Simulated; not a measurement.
## V_P in BP (F-43m), charge +2

Wanted: the geometry of V_P at charge +2 in BP (F-43m), and the states that it brings. We take a cell of 54 host atoms with 1 P taken out.

Method: plane-wave PAW DFT, r2SCAN; relaxation and single points of a defect supercell at fixed charge in a uniform background.

**1. Set-up**

The cell holds 53 atoms: 27 B and 26 P. Cell: a = 9.623 Å, b = 9.623 Å, c = 9.623 Å, α = 60.0°, β = 60.0°, γ = 60.0°. It derives from BP (space group F-43m). Nearest the centre at fractional (0.250, 0.583, 0.583): B34 at 1.96 Å, B28 at 1.96 Å, B16 at 1.96 Å, B32 at 1.96 Å, P21 at 3.21 Å, P15 at 3.21 Å, P13 at 3.21 Å, P11 at 3.21 Å. The cell carries charge +2.

Structure file:

```xyz
53
Lattice="0.0000 6.8046 6.8046 6.8046 0.0000 6.8046 6.8046 6.8046 0.0000" Properties=species:S:1:pos:R:3 pbc="T T T"
B     0.0000    0.0000    0.0000
P     3.4023    3.4023    3.4023
B     2.2682    2.2682    0.0000
P     5.6705    5.6705    3.4023
B     4.5364    4.5364    0.0000
P     7.9386    7.9386    3.4023
B     2.2682    0.0000    2.2682
P     5.6705    3.4023    5.6705
B     4.5364    2.2682    2.2682
B     6.8046    4.5364    2.2682
P    10.2068    7.9386    5.6705
B     4.5364    0.0000    4.5364
P     7.9386    3.4023    7.9386
B     6.8046    2.2682    4.5364
P    10.2068    5.6705    7.9386
B     9.0727    4.5364    4.5364
P    12.4750    7.9386    7.9386
B     0.0000    2.2682    2.2682
P     3.4023    5.6705    5.6705
B     2.2682    4.5364    2.2682
P     5.6705    7.9386    5.6705
B     4.5364    6.8046    2.2682
P     7.9386   10.2068    5.6705
B     2.2682    2.2682    4.5364
P     5.6705    5.6705    7.9386
B     4.5364    4.5364    4.5364
P     7.9386    7.9386    7.9386
B     6.8046    6.8046    4.5364
P    10.2068   10.2068    7.9386
B     4.5364    2.2682    6.8046
P     7.9386    5.6705   10.2068
B     6.8046    4.5364    6.8046
P    10.2068    7.9386   10.2068
B     9.0727    6.8046    6.8046
P    12.4750   10.2068   10.2068
B     0.0000    4.5364    4.5364
P     3.4023    7.9386    7.9386
B     2.2682    6.8046    4.5364
P     5.6705   10.2068    7.9386
B     4.5364    9.0727    4.5364
P     7.9386   12.4750    7.9386
B     2.2682    4.5364    6.8046
P     5.6705    7.9386   10.2068
B     4.5364    6.8046    6.8046
P     7.9386   10.2068   10.2068
B     6.8046    9.0727    6.8046
P    10.2068   12.4750   10.2068
B     4.5364    4.5364    9.0727
P     7.9386    7.9386   12.4750
B     6.8046    6.8046    9.0727
P    10.2068   10.2068   12.4750
B     9.0727    9.0727    9.0727
P    12.4750   12.4750   12.4750
```

Screening for the image-charge correction: ε∞ = 9.31, ε0 = 9.42, computed on the host (DFPT, PBEsol, on the r2SCAN cell), and a cell off the functional's own equilibrium shifts the ionic part.

The cell's shortest repeat is 9.6 Å.

The run is spin-polarised, with the moment locked to 1 μB.

**2. Relaxing the atoms, r2SCAN**

Each atom starts 0.05 Å or so off its site in a random direction: a symmetric start keeps its symmetry, and would miss off-centre moves and Jahn–Teller distortions. Forces are taken on a 2×2×2 shifted mesh. The cell holds 2 electrons fewer than the neutral one, with a uniform background that keeps it neutral on the whole. The electron count is odd, so at least one spin is unpaired; this run locks the moment at 1 μB.

Contents of qp2_M1.relax/input.yaml:

```yaml
crystal:
  lattice:
    - [0.0, 2.26818541, 2.26818541]
    - [2.26818541, 0.0, 2.26818541]
    - [2.26818541, 2.26818541, 0.0]
  atoms:
    - { symbol: B, position: [0.0, 0.0, 0.0] }
    - { symbol: P, position: [0.75, 0.75, 0.75] }
  supercell: [3, 3, 3]
  defects: [{ vacancy: 9 }]
total_charge: 2
basis:
  ecutwfc: 500
  xc_grid: 2
hamiltonian:
  xc: r2scan
  pseudopotentials: { kind: paw, paw: { folder: soft_1 } }
kpoints:
  mp_grid: { grid: [2, 2, 2], shift: [0.5, 0.5, 0.5] }
magnetization:
  spin_polarized: true
  initial_magnetization: 1
  spin_locking: { lock_magnetization: hard }
scf:
  occupations: { method: fixed }
  max_iter: 60
output:
  forces: true
  charged_corrections: { epsilon: 9.31, static_epsilon: 9.42 }
relax:
  f_tol: 0.02
  max_steps: 80
  random_displacement: { amplitude: 0.05, seed: 3616 }
checkpoint:
  write: "../qp2_M1.relax.run"
  compress: false
  write_wavefunctions: true
  write_every: 100000
```

On the command line:

```sh
dft run input.yaml --threads 4 --pin off --max-ram 7536MiB --backend cpu --events-out ev --progress --plain --runs-dir out
```

Numbers of over 12 decimals in the logs are rounded to 6 here.

The log of the run:

```text
[... repeated set-up lines and file paths are left out, and long positions are rounded to six places ...]
Warning: This run holds its total moment fixed (magnetization.spin_locking.lock_magnetization: hard) and mixes its density by anderson or broyden (scf.mixing.algorithm, typed or taken by auto). [...]
Engine: dft, x86_64-unknown-linux-gnu
Pseudopotentials: kind: paw
Pseudopotential: B, paw, valence charge 3, recommended cutoff 500 eV (meta_gga), soft_1/B.paw
Pseudopotential: P, paw, valence charge 5, recommended cutoff 500 eV (meta_gga), soft_1/P.paw
Functional definition: r2SCAN
  parameter k0 = 0.174
  parameter k1 = 0.065
  parameter a1 = 4.9479
  exchange = r2scan_x(k0 = k0, k1 = k1, a1 = a1)
  correlation = r2scan_c
Crystal: 53 atoms, lattice volume = 630.129 Å³
Basis set: ecut = 500 eV, 16049 PW (Γ), exchange–correlation on 144×144×144 points (8 copies of the dense FFT grid, shifted against one another)
Bands: 158, of which v1, the nominal top of the filled ones, is band 105 counted from 1 (104 counted from 0)
Symmetry: 1 space group operations
k-points: 4 of 8 (time reversal used)
Non-local potential: B, projectors of the file, l = 0: 2, l = 1: 2, l = 2: 1
Non-local potential: P, projectors of the file, l = 0: 2, l = 1: 2, l = 2: 1
PAW form: soft (Blöchl's): semilocal exchange-correlation on the pseudo side does not see the compensation charge
PAW frozen core: B, regenerated for the run's functional (the file was generated under x = pbe(κ = 0.804, μ = 0.219515), c = pbe(β = 0.066725))
PAW frozen core: P, regenerated for the run's functional (the file was generated under x = pbe(κ = 0.804, μ = 0.219515), c = pbe(β = 0.066725))
PAW one-centre angular grid: B, 302 points (default); XC on 223 of its mesh's 2233 points in the sphere
PAW one-centre angular grid: P, 302 points (default); XC on 160 Gauss nodes
Initial density: superposition of atomic densities (chi_scale 0.1, normalization cell)
Starting moments: Σ|m| = 1 μB on 53 of 53 sites
Initial wavefunctions: pseudopotential atomic-orbital guess
Functional: x = r2scan, c = r2scan; τ floored in thin density (d = 2e-4 eV/Å³)
SCF iter   1: F=—  HF=-24011.268007 eV  |F-HF|=—  |Δ(HF+E_count)|=         —  Δρ=4.24e-2 (↑4.22e-2 ↓4.24e-2)  dr2=5.05e1  dr2_τ=1.29e0  dr2_m=1.61e-2  M=1.000 μB ∫|m|=1.001 μB  β_m=1.20  ethr=3.10e-3  ⟨swp⟩=5.9  Hψ=4957  notcnv=0  defer=395
preconditioner: auto → Resta (q_TF=auto, 2.270 Å⁻¹)  ε∞=4.5  [insulator: Δε(μ)=0.097 eV  Ē_g=11.492 eV  n_scr=136 (ndim 8)  ℏωp=21.4 eV  f_vac=0.000  ε∞_Penn≈4.5]
spin=Collinear: Resta preconditioning applied to the charge; magnetization (m = ρ↑ − ρ↓) channel mixes plain (no charge-response kernel on spin).
SCF iter   2: F=—  HF=-24004.525979 eV  |F-HF|=—  |Δ(HF+E_count)|=    6.74e0  Δρ=2.94e-2 (↑2.94e-2 ↓2.91e-2)  dr2=2.24e1  dr2_τ=4.72e-2  dr2_m=6.42e-4  M=1.000 μB ∫|m|=1.049 μB  β_m=1.20  ethr=3.10e-3  ⟨swp⟩=2.5  Hψ=2060  notcnv=0  defer=409  κ⁻¹=1.0e0(r=1)
SCF iter   3: F=—  HF=-24001.502580 eV  |F-HF|=—  |Δ(HF+E_count)|=    3.02e0  Δρ=1.02e-2 (↑1.02e-2 ↓1.01e-2)  dr2=2.68e0  dr2_τ=9.02e-3  dr2_m=8.34e-3  M=1.000 μB ∫|m|=1.084 μB  β_m=1.20  ethr=3.10e-3  ⟨swp⟩=3.0  Hψ=1922  notcnv=0  defer=409  κ⁻¹=5.5e-2(r=2)
SCF iter   4: F=—  HF=-24001.412678 eV  |F-HF|=—  |Δ(HF+E_count)|=   8.99e-2  Δρ=5.71e-3 (↑5.71e-3 ↓5.70e-3)  dr2=9.31e-1  dr2_τ=3.08e-3  dr2_m=4.69e-4  M=1.000 μB ∫|m|=1.069 μB  β_m=1.20  ethr=1.28e-3  ⟨swp⟩=2.0  Hψ=1316  notcnv=0  defer=408  κ⁻¹=1.6e-2(r=3)
SCF iter   5: F=—  HF=-24001.384992 eV  |F-HF|=—  |Δ(HF+E_count)|=   2.77e-2  Δρ=1.69e-3 (↑1.66e-3 ↓1.69e-3)  dr2=7.60e-2  dr2_τ=3.00e-4  dr2_m=4.08e-4  M=1.000 μB ∫|m|=1.091 μB  β_m=1.20  ethr=4.46e-4  ⟨swp⟩=3.5  Hψ=1697  notcnv=0  defer=412  κ⁻¹=1.2e-3(r=4)
SCF iter   6: F=—  HF=-24001.394047 eV  |F-HF|=—  |Δ(HF+E_count)|=   9.05e-3  Δρ=9.11e-4 (↑8.99e-4 ↓9.11e-4)  dr2=1.99e-2  dr2_τ=9.43e-5  dr2_m=1.17e-4  M=1.000 μB ∫|m|=1.071 μB  β_m=1.20  ethr=3.63e-5  ⟨swp⟩=3.4  Hψ=1446  notcnv=0  defer=412  κ⁻¹=4.8e-4(r=5)
SCF iter   7: F=—  HF=-24001.398727 eV  |F-HF|=—  |Δ(HF+E_count)|=   4.68e-3  Δρ=4.02e-4 (↑3.94e-4 ↓4.02e-4)  dr2=2.26e-3  dr2_τ=5.14e-5  dr2_m=2.48e-5  M=1.000 μB ∫|m|=1.067 μB  β_m=1.20  ethr=9.53e-6  ⟨swp⟩=3.0  Hψ=1728  notcnv=0  defer=412  κ⁻¹=4.5e-5(r=6)
SCF iter   8: F=—  HF=-24001.399508 eV  |F-HF|=—  |Δ(HF+E_count)|=   7.81e-4  Δρ=1.97e-4 (↑1.97e-4 ↓1.92e-4)  dr2=6.51e-4  dr2_τ=1.17e-5  dr2_m=2.80e-6  M=1.000 μB ∫|m|=1.070 μB  β_m=1.20  ethr=1.08e-6  ⟨swp⟩=2.0  Hψ=1820  notcnv=0  defer=412  κ⁻¹=1.1e-5(r=7)
SCF iter   9: F=—  HF=-24001.399766 eV  |F-HF|=—  |Δ(HF+E_count)|=   2.58e-4  Δρ=4.78e-5 (↑4.78e-5 ↓3.64e-5)  dr2=3.55e-5  dr2_τ=3.02e-7  dr2_m=2.20e-6  M=1.000 μB ∫|m|=1.071 μB  β_m=1.20  ethr=3.12e-7  ⟨swp⟩=2.1  Hψ=1530  notcnv=0  defer=412  κ⁻¹=1.5e-6(r=8)
SCF iter  10: F=—  HF=-24001.399792 eV  |F-HF|=—  |Δ(HF+E_count)|=   2.60e-5  Δρ=2.11e-5 (↑2.11e-5 ↓1.94e-5)  dr2=9.93e-6  dr2_τ=1.33e-7  dr2_m=8.76e-8  M=1.000 μB ∫|m|=1.069 μB  β_m=1.20  ethr=4.78e-9  ⟨swp⟩=5.0  Hψ=3953  notcnv=0  κ⁻¹=3.0e-7(r=8)
SCF iter  11: F=—  HF=-24001.399791 eV  |F-HF|=—  |Δ(HF+E_count)|=   7.86e-7  Δρ=1.08e-5 (↑1.01e-5 ↓1.08e-5)  dr2=2.25e-6  dr2_τ=4.01e-8  dr2_m=6.33e-8  M=1.000 μB ∫|m|=1.069 μB  β_m=1.20  ethr=4.75e-9  ⟨swp⟩=4.0  Hψ=3277  notcnv=0  κ⁻¹=1.0e-6(r=8)
SCF iter  12: F=-24001.399792 eV  HF=-24001.399792 eV  |F-HF|=1.24e-7  |Δ(HF+E_count)|=   2.89e-7  Δρ=4.91e-6 (↑4.34e-6 ↓4.91e-6)  dr2=5.08e-7  dr2_τ=5.96e-9  dr2_m=1.15e-8  M=1.000 μB ∫|m|=1.069 μB  ethr=1.08e-9  ⟨swp⟩=3.9  Hψ=2735  notcnv=0
SCF 1 converged in 12 iterations: F = -24001.399792 eV  dr2 = 5.08e-7
  greatest PAW one-centre occupation: 0.765 electrons in one spin orbital (limit 2), on the P atom at site 34 (counted from 0), in its partial waves of l = 0
relax step   1: F+E_penalty+E_count = -24001.39979180 eV  Δ(F+E_penalty+E_count) = +0.000e0 eV  max|allowed force component| = 1.945e0 eV/Å  Δτ_max = 0.0000 Å  (12 SCF iters, dr2 threshold 1.00e-5 eV, accepted)
[... the SCF cycles and remarks between the steps are left out from here to the last step ...]
relax step   2: F+E_penalty+E_count = -24003.11354298 eV  Δ(F+E_penalty+E_count) = -1.714e0 eV  max|allowed force component| = 1.047e0 eV/Å  Δτ_max = 0.1433 Å  (8 SCF iters, dr2 threshold 1.00e-4 eV, accepted)
relax step   3: F+E_penalty+E_count = -24003.75873619 eV  Δ(F+E_penalty+E_count) = -6.452e-1 eV  max|allowed force component| = 6.241e-1 eV/Å  Δτ_max = 0.1944 Å  (9 SCF iters, dr2 threshold 6.85e-5 eV, accepted)
relax step   4: F+E_penalty+E_count = -24003.83230692 eV  Δ(F+E_penalty+E_count) = -7.357e-2 eV  max|allowed force component| = 1.237e-1 eV/Å  Δτ_max = 0.0368 Å  (6 SCF iters, dr2 threshold 1.00e-4 eV, accepted)
relax step   5: F+E_penalty+E_count = -24003.83767327 eV  Δ(F+E_penalty+E_count) = -5.366e-3 eV  max|allowed force component| = 1.793e-2 eV/Å  Δτ_max = 0.0214 Å  (8 SCF iters, dr2 threshold 9.56e-7 eV, accepted)
iter 1 solved again at ethr=2.22e-11 eV; its pass at ethr=3.10e-3 eV (dr2=4.63e-8 eV) is discarded
SCF iter   1: F=—  HF=-24003.837673 eV  |F-HF|=—  |Δ(HF+E_count)|=         —  Δρ=1.23e-6 (↑1.23e-6 ↓1.18e-6)  dr2=4.63e-8  dr2_τ=2.04e-10  dr2_m=3.84e-10  M=1.000 μB ∫|m|=1.136 μB  β_m=1.20  ethr=2.22e-11  ⟨swp⟩=1.0  Hψ=2984  notcnv=0  defer=411
SCF iter   2: F=-24003.837673 eV  HF=-24003.837673 eV  |F-HF|=7.17e-9  |Δ(HF+E_count)|=   7.45e-9  Δρ=9.05e-7 (↑9.05e-7 ↓8.83e-7)  dr2=2.56e-8  dr2_τ=7.67e-11  dr2_m=3.24e-11  M=1.000 μB ∫|m|=1.136 μB  ethr=2.22e-11  ⟨swp⟩=2.0  Hψ=2729  notcnv=0
SCF 6 converged in 2 iterations: F = -24003.837673 eV  dr2 = 2.56e-8
relax step   6: F+E_penalty+E_count = -24003.83767328 eV  Δ(F+E_penalty+E_count) = -7.702e-9 eV  max|allowed force component| = 1.793e-2 eV/Å  Δτ_max = 0.0000 Å  (2 SCF iters, accepted)
NSCF: frozen V_eff on 4 k-points
the band table was solved once a step of the walk had ended and its energy, with any forces and stress, was formed, with the checks that follow a solve (8100 applications of the Hamiltonian). They found nothing against the state; [...]
iter 1 solved again at ethr=1.22e-11 eV; its pass at ethr=3.10e-3 eV (dr2=2.56e-8 eV) is discarded
SCF iter   1: F=—  HF=-24003.837673 eV  |F-HF|=—  |Δ(HF+E_count)|=         —  Δρ=9.04e-7 (↑9.04e-7 ↓8.82e-7)  dr2=2.55e-8  dr2_τ=7.66e-11  dr2_m=3.28e-11  M=1.000 μB ∫|m|=1.136 μB  β_m=1.20  ethr=1.22e-11  ⟨swp⟩=1.0  Hψ=3520  notcnv=0
SCF iter   2: F=-24003.837673 eV  HF=-24003.837673 eV  |F-HF|=5.53e-9  |Δ(HF+E_count)|=   4.47e-9  Δρ=6.92e-7 (↑6.92e-7 ↓6.85e-7)  dr2=1.53e-8  dr2_τ=4.36e-11  dr2_m=5.78e-12  M=1.000 μB ∫|m|=1.136 μB  ethr=1.22e-11  ⟨swp⟩=2.5  Hψ=2136  notcnv=0
SCF 7 converged in 2 iterations: F = -24003.837673 eV  dr2 = 1.53e-8
NSCF: frozen V_eff on 4 k-points
the band table was solved once a step of the walk had ended and its energy, with any forces and stress, was formed, with the checks that follow a solve (4877 applications of the Hamiltonian). They found nothing against the state; [...]
SCF converged after 2 iterations
Stability not checked: this state was not tested for a lower state beside it, because the mixer in use, unlike msr1, does not test its closes by its own steps (another_mixer; see scf.mixing.algorithm and scf.lower_state_search)
Magnetization: 1.0000 μB (105.0000 up, 104.0000 down)
Absolute magnetization: 1.1385 μB (∫|ρ↑−ρ↓|, with the PAW one-centre terms)
Spin contamination: 0.0134 ħ² per cell (⟨S²⟩ above its minimum at these occupations)
Per-site moments (μB) at R_I (Å): [(0.00408804, 0.807648), (0.00196389, 0.809397), (0.00282879, 0.806124), [... 50 left out ...]
Free energy (F): -24003.837673 eV
Harris-Foulkes:  -24003.837673 eV  (|F-HF|=5.53e-9)
Internal energy: -24003.837673 eV  (E = F + TS)
E sigma→0 (E₀):  -24003.837673 eV
Fermi energy:    8.380517 (↑ 8.369424, ↓ 8.380517) eV
--- Per-component energies (eV) ---
  E_band       = 416.938915
  E_kinetic    = 3142.887280
  E_local      = -1917.996985  (includes V_loc(G=0)·N_el)
  E_nonlocal   = 1017.599751
  E_hartree    = 576.120403
  E_xc         = -2645.710677
  E_vxc        = -2839.646128  (∫ρ·V_xc dr)
  E_paw        = -16864.465177  (= ΣΔE_a)
  E_vpaw       = -267.067169  (= ΣTr[D̂ρ^β])
  E_aug_tail   = 0.000007  (compensation charges beyond the density's cutoff)
  E_vtau       = 128.922126  (kinetic-family band-sum trace: ∫τ·v_τ [+ j·A + Jᵃ·Aᵃ] dr)
  E_ewald      = -7309.412437
  E_core_change = -2.859838  (= ΣΔE_core)
  E_smearing   = -0.000000  (= −TS)
  E_closure    = 0.000000  (closes the sum)
  E_deformation_potential = 31.720848  (in the stress; not in F)
  Σ components = -24003.837673   (vs F -24003.837673, Δ=0.00e0)
--- Forces (eV/Å), atoms counted from 1 ---
  atom   1  B     -0.01217599     0.00577727    -0.00145466
  atom   2  P     -0.00279633     0.00249348    -0.00109631
  [... 5 atoms left out ...]
  atom   8  P      0.00300383    -0.00127085    -0.00177842
  [... 2 atoms left out ...]
  atom  11  P      0.00164599    -0.00496883     0.00129157
  [... 1 atom left out ...]
  atom  13  P      0.00087792    -0.00129790     0.00097051
  [... 1 atom left out ...]
  atom  15  P     -0.00282568    -0.00295819    -0.00340733
  atom  16  B      0.00723212    -0.00541876    -0.01053127
  [... 4 atoms left out ...]
  atom  21  P      0.00601641     0.00089922    -0.00874086
  [... 3 atoms left out ...]
  atom  25  P      0.00273104    -0.00495818    -0.00358154
  [... 2 atoms left out ...]
  atom  28  B      0.00310859    -0.00266870     0.01187422
  [... 3 atoms left out ...]
  atom  32  B      0.00727774    -0.00053792    -0.00331257
  [... 1 atom left out ...]
  atom  34  B      0.00334720    -0.00301026    -0.00287621
  [... 19 atoms left out ...]
  max |Σ_I F_I| component: 4.07e-3 eV/Å
--- Charged-cell corrections in eV (Makov–Payne, q = +2.000 e, ε = 9.420) ---
  F (periodic)     = -24003.837673  (uncorrected; the corrections below are reported, never added to it)
  E_corr1          = +1.029977  (monopole, q²α_M/2εL)
  F Makov-Payne    = -24002.807697  (F + E_corr1; no measured alignment; for a localised charge, not one spread in a band: unchecked)
  no potential alignment in this run, which stands beside a crystal: run the host's input off dft write-host-input, and read the two finished runs by dft place-levels (neither reads a slab, a wire or a sheet, whose cell leaves a vacuum)
--- Band table (eV; the first three rows and the last of 8) ---
  k-point 0 ↑: bands = ["-7.2139", "-6.2096", "-5.6085", "-5.6081", [... 150 left out ...] "15.0290", "15.1484", "15.5288", "15.5331"]
  k-point 1 ↑: bands = ["-6.8788", "-6.5374", "-6.1845", "-5.9203", [... 150 left out ...] "15.1855", "15.2471", "15.3668", "15.3707"]
  [... further k-points left out ...]
--- Relaxed structure (6 steps of the walk, 6 accepted, 0 SCFs on fresh bases) ---
  F+E_penalty+E_count = -24003.83767328 eV   max|allowed force component| = 1.793e-2 eV/Å
  atoms:
    - { symbol: B, position: [-0.000670, 0.000157, 0.001114] }
    - { symbol: P, position: [0.250482, 0.249659, 0.250848] }
    [... 5 atoms left out ...]
    - { symbol: P, position: [0.248535, 0.581188, 0.252704] }
    [... 2 atoms left out ...]
    - { symbol: P, position: [0.248729, 0.581301, 0.918873] }
    [... 1 atom left out ...]
    - { symbol: P, position: [0.248407, 0.918226, 0.252856] }
    [... 1 atom left out ...]
    - { symbol: P, position: [0.248741, 0.917724, 0.582499] }
    - { symbol: B, position: [-0.035588, 0.678419, 0.679465] }
    [... 4 atoms left out ...]
    - { symbol: P, position: [0.585642, 0.251544, 0.582254] }
    [... 3 atoms left out ...]
    - { symbol: P, position: [0.585701, 0.581150, 0.252610] }
    [... 2 atoms left out ...]
    - { symbol: B, position: [0.345798, 0.296764, 0.679640] }
    [... 3 atoms left out ...]
    - { symbol: B, position: [0.345879, 0.678412, 0.297953] }
    [... 1 atom left out ...]
    - { symbol: B, position: [0.344826, 0.677497, 0.678599] }
    [... 19 atoms left out ...]
```

Elapsed: 6.2 min, on 4 threads of Intel Xeon Platinum 8259CL at 2.50GHz (Skylake/Cascade Lake), shared host; peak memory 3.5 GiB.

Step by step:

```tsv
step	energy less that of the first step (eV)	largest force component (eV/Å)
1	0.0000	1.9454
2	-1.7138	1.0468
3	-2.3589	0.6241
4	-2.4325	0.1237
5	-2.4379	0.0179
6	-2.4379	0.0179
```

The atoms that moved most (Å, from the sites as typed, ahead of the random displacement, the mean shift of all atoms taken out):

```tsv
atom	dx	dy	dz	length
B28	-0.164	0.166	-0.164	0.285
B32	-0.165	-0.163	0.166	0.285
B16	0.163	-0.162	-0.162	0.281
B34	0.151	0.152	0.152	0.263
P25	-0.001	0.027	0.002	0.027
P45	-0.027	0.001	0.000	0.027
P21	-0.001	0.001	0.027	0.027
P6	0.026	0.001	0.001	0.026
```

The largest force component ends at 0.0179 eV/Å, within the tolerance of 0.02 eV/Å. The energy fell by 2.44 eV, counted from the randomly displaced start.

The atoms nearest to the centre after the run:

```tsv
atom	distance (Å)
B34	2.233
B32	2.242
B16	2.244
B28	2.252
P8	3.199
P13	3.202
P45	3.202
P4	3.204
P51	3.206
P25	3.207
P15	3.208
P47	3.211
P21	3.211
P27	3.212
P6	3.213
P11	3.213
```

(Continued in part 2 of 2.)

[Logs are printed without paths, hosts, clocks, repeated set-up lines and the standing remarks that a program may print on its own settings, such as how far it seeks lower states.]

[Hosts, paths, dates, database ids (printed as entryN), source tags and the programs' standing remarks are cut or masked in the printed files.]

[A defect's name tells the site on which it was built; relaxed atoms can leave that site.]

[For some hosts the program warned that the k-mesh of the response run may be too coarse for force constants and the static dielectric constant; such warnings are not shown here.]
